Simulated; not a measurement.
# Angle-resolved view of monolayer T-CdCl2, strain -2 %, part 3 of 3

How far below the vacuum do the levels of monolayer T-CdCl2, strain -2 % lie, and where along the normal do they sit? Spin–orbit coupling is left out of the bands unless a step names it.

DFT, PBEsol, plane-wave PAW, scalar-relativistic; PAW set soft_1.

So far, gap on the k-mesh (eV): step 2 (relaxing the atoms) 4.04.

### 3. Layer-resolved bands, DOS and potential (continued)

The intensity has structure finer than the step of the table below, so its rows give means over 1 eV, whole bins alone (the curve runs from -15.5 to 1.46 eV). Peaks (eV: height): Cl K-beta -0.3: 99.8; Cl K-beta, E along x -0.3: 87.9; Cl K-beta, E along y -0.3: 87.9; Cl K-beta, E along z -0.3: 124; Cl L2,3 -13.1: 98.1.

Shapes are the site's partial DOS without matrix elements, which overweights lines from ligand s bands. The intensity by emission energy less the core level's binding energy, zero at the valence-band maximum; means over each step; values in % of the unpolarised maximum:

```
emission energy less the core level's binding energy (eV)  Cl K-beta  Cl K-beta, E along x  Cl K-beta, E along y  Cl K-beta, E along z  Cl L2,3
                                                      -15      0.209                 0.196                 0.196                 0.234    0.302
                                                      -14      0.367                 0.271                 0.271                 0.557     8.74
                                                      -13      0.542                 0.362                 0.362                 0.902     47.8
                                                      -12      0.364                 0.342                 0.342                 0.407    0.774
                                                      -11      0.418                 0.418                 0.418                 0.417    0.179
                                                      -10      0.538                 0.547                 0.547                 0.520   0.0825
                                                       -9      0.752                 0.775                 0.775                 0.707   0.0491
                                                       -8       1.25                  1.32                  1.32                  1.12   0.0362
                                                       -7       4.28                  4.79                  4.79                  3.26    0.113
                                                       -6       8.69                  9.07                  9.07                  7.93     1.10
                                                       -5       4.52                  4.68                  4.68                  4.20   0.0451
                                                       -4       13.7                  15.0                  15.0                  11.0    0.124
                                                       -3       41.5                  42.4                  42.4                  39.5     1.14
                                                       -2       64.0                  67.9                  67.9                  56.3    0.131
                                                       -1       84.2                  81.2                  81.2                  90.3   0.0835
                                                        0       67.6                  62.4                  62.4                  78.1   0.0283
```

Window up to 9.5 eV. Shell moments, by row:

```
element  shell  occupied states an atom  centre of occupied part (eV)  rms width of occupied part (eV)  centre up to the window's top (eV)  rms width up to the window's top (eV)
     Cl     3s                    1.958                        -12.83                            1.869                              -12.48                                  3.103
     Cl     3p                    5.602                        -1.565                            1.477                              -1.158                                  2.204
     Cd     5s                   0.6807                        -5.553                            4.244                                1.33                                  5.719
     Cd    5p*                   0.2031                        -2.083                            1.595                               8.019                                  1.947
     Cd     4d                     9.99                        -5.977                            1.279                              -5.975                                  1.292
```

Shapes are the site's partial DOS without matrix elements, which overweights lines from ligand s bands. Emission peaks, by row:

```
                line  energy (eV)  height (%)
           Cl K-beta       -6.264       11.25
           Cl K-beta       -1.364       84.42
           Cl K-beta      -0.3638         100
Cl K-beta, E along x       -6.314       12.13
Cl K-beta, E along x       -1.414       86.42
Cl K-beta, E along x      -0.3138       88.03
Cl K-beta, E along y       -6.314       12.13
Cl K-beta, E along y       -1.414       86.42
Cl K-beta, E along y      -0.3138       88.03
Cl K-beta, E along z       -6.164       9.906
Cl K-beta, E along z       -2.864       44.78
Cl K-beta, E along z      -0.3638       124.5
             Cl L2,3       -13.16         100
```

The spectra weight each projected shell by its atomic cross section (Dirac–Hartree–Slater) and angular factor, for linear light with the analyser at 30° from the polarisation. Broadening, on top of any smearing of the DOS itself: a Gaussian of 0.45 eV and a Lorentzian of 0.05 eV plus 0 times the binding energy (full widths), Fermi edge at 300 K. Each atom is damped by exp[−depth/(λ cos θ)], θ = 30° from the normal, λ from the universal curve. Curves are cut 10 eV under the photon energy, above any shell that the free atom's threshold puts out of reach, or at the lower edge of the window: 11.2 eV at 21.2 eV, 15.6 eV at 60 eV, 15.6 eV at 150 eV, 15.6 eV at 1486.7 eV and 15.6 eV at 5950 eV. A star in tables and legends marks shells that hold the states left over by the projection (0.7 % of the filled ones), a stand-in for orbitals that the files don't project on. Dipole terms alone, which is rough above 3 keV; no background, satellites or final-state effects.

Share of each shell in the spectrum's area (%), by photon energy:

```
shell  21.2 eV  60 eV  150 eV  1486.7 eV  5950 eV
Cl 3s      0.0    4.9    23.8       16.8     40.0
Cl 3p     87.8    8.3    67.5       11.3      6.1
Cd 5s      0.0    0.1     0.6        0.9      4.0
Cd 4d     12.1   86.7     8.0       70.9     49.7
```

Cross sections used, in Mb an electron:

```
shell  21.2 eV  60 eV  150 eV  1486.7 eV  5950 eV
Cl 3s        -   0.20   0.079     0.0012   4.5e-5
Cl 3p      2.7   0.18   0.088     3.8e-4   4.0e-6
Cd 5s   0.0084  0.029   0.012     3.6e-4   2.6e-5
Cd 4d     0.96    2.1   0.037     0.0026   3.2e-5
```

Regions along c: top from 10.0 to 14.4 Å, middle from 8.4 to 9.6 Å.

States with weight above 0.08 nearest the zero at K of the zone, within the window kept, -6.0 to 5.5 eV (levels that the program groups as degenerate share a row):

```
E (eV)  weight, total  weight, top  weight, middle
 -3.41           1.00         0.27            0.22
 -2.20           2.00         0.59            0.43
 -1.93           1.00         0.38            0.04
 -0.38           2.00         0.63            0.32
  5.45           1.00         0.24            0.33
```

States with weight above 0.08 nearest the zero at Γ of the zone, within the window kept, -6.0 to 5.5 eV (levels that the program groups as degenerate share a row):

```
E (eV)  weight, total  weight, top  weight, middle
 -2.83           1.00         0.25            0.28
 -0.82           1.00         0.30            0.13
 -0.63           2.00         0.76            0.09
  0.00           2.00         0.73            0.25
  4.04           1.00         0.23            0.24
```

States with weight above 0.08 nearest the zero at M of the zone, within the window kept, -6.0 to 5.5 eV (levels that the program groups as degenerate share a row):

```
E (eV)  weight, total  weight, top  weight, middle
 -5.89           1.00         0.00            0.94
 -5.83           1.00         0.03            0.79
 -3.40           1.00         0.26            0.28
 -2.85           1.00         0.33            0.14
 -1.52           1.00         0.34            0.10
 -1.44           1.00         0.32            0.15
 -0.24           1.00         0.28            0.19
 -0.10           1.00         0.37            0.11
  4.84           1.00         0.24            0.32
```

The largest force component on a free atom is 0.051 eV/Å, a little over the usual target of 0.03 eV/Å.

### 4. Outcome

```
ionisation potential          : 7.87 eV
electron affinity (Kohn–Sham) : 3.83 eV
```

What this shows: The valence top of monolayer T-CdCl2, strain -2 % lies 7.87 eV below the vacuum and the lowest empty level 3.83 eV. The gap on the path is direct at Γ. At 21.2 eV the valence spectrum has its highest listed peaks within 10.8 eV at 0.3 eV (Cl 3p), 1.5 eV (Cl 3p), 3.3 eV (Cl 3p) and 6.2 eV (Cd 4d). At 1486.7 eV the valence spectrum has its highest listed peak within 13 eV at 6.1 eV (Cd 4d). The shell named is the one with most of the intensity, cross sections included, not always the one with most states there. In the main run, from 1486.7 eV towards hard X-rays the Cl 3s share grows by 23 points, as its cross section falls more slowly with photon energy than those of the shells it gains on. The strain counts from the parent's lattice, not from this functional's own. Semilocal functionals put filled localised shells such as Cd 4d too near the top of the filled states. Spin–orbit coupling is left out, which matters for the heavy atoms here. The affinity uses the Kohn–Sham gap, which is too small, so the true affinity is lower and the true ionisation potential usually higher.

Measured cost of the runs behind these results (CdCl2, 3 atoms, cutoff 420 eV), all on 4 threads of Intel Xeon at 2.50GHz (Skylake/Cascade Lake), shared host:

| run | level | k-mesh | wall time |
| --- | --- | --- | --- |
| relaxation of atoms | PBEsol+D3(BJ) | 6×6×1 | 8.7 s |
| SCF, states at listed k-points and DOS | PBEsol | 12×12×1 | 15 s |

[Logs are printed without paths, hosts, clocks, repeated set-up lines and the standing remarks that a program may print on its own settings, such as how far it seeks lower states.]

[Hosts, paths, dates, database ids (printed as entryN), source tags and the programs' standing remarks are cut or masked in the printed files.]

[Maps of the electrostatic potential energy from the program leave out the sawtooth potential of an applied field or a dipole correction, so their vacuum need not be flat; work functions include it.]
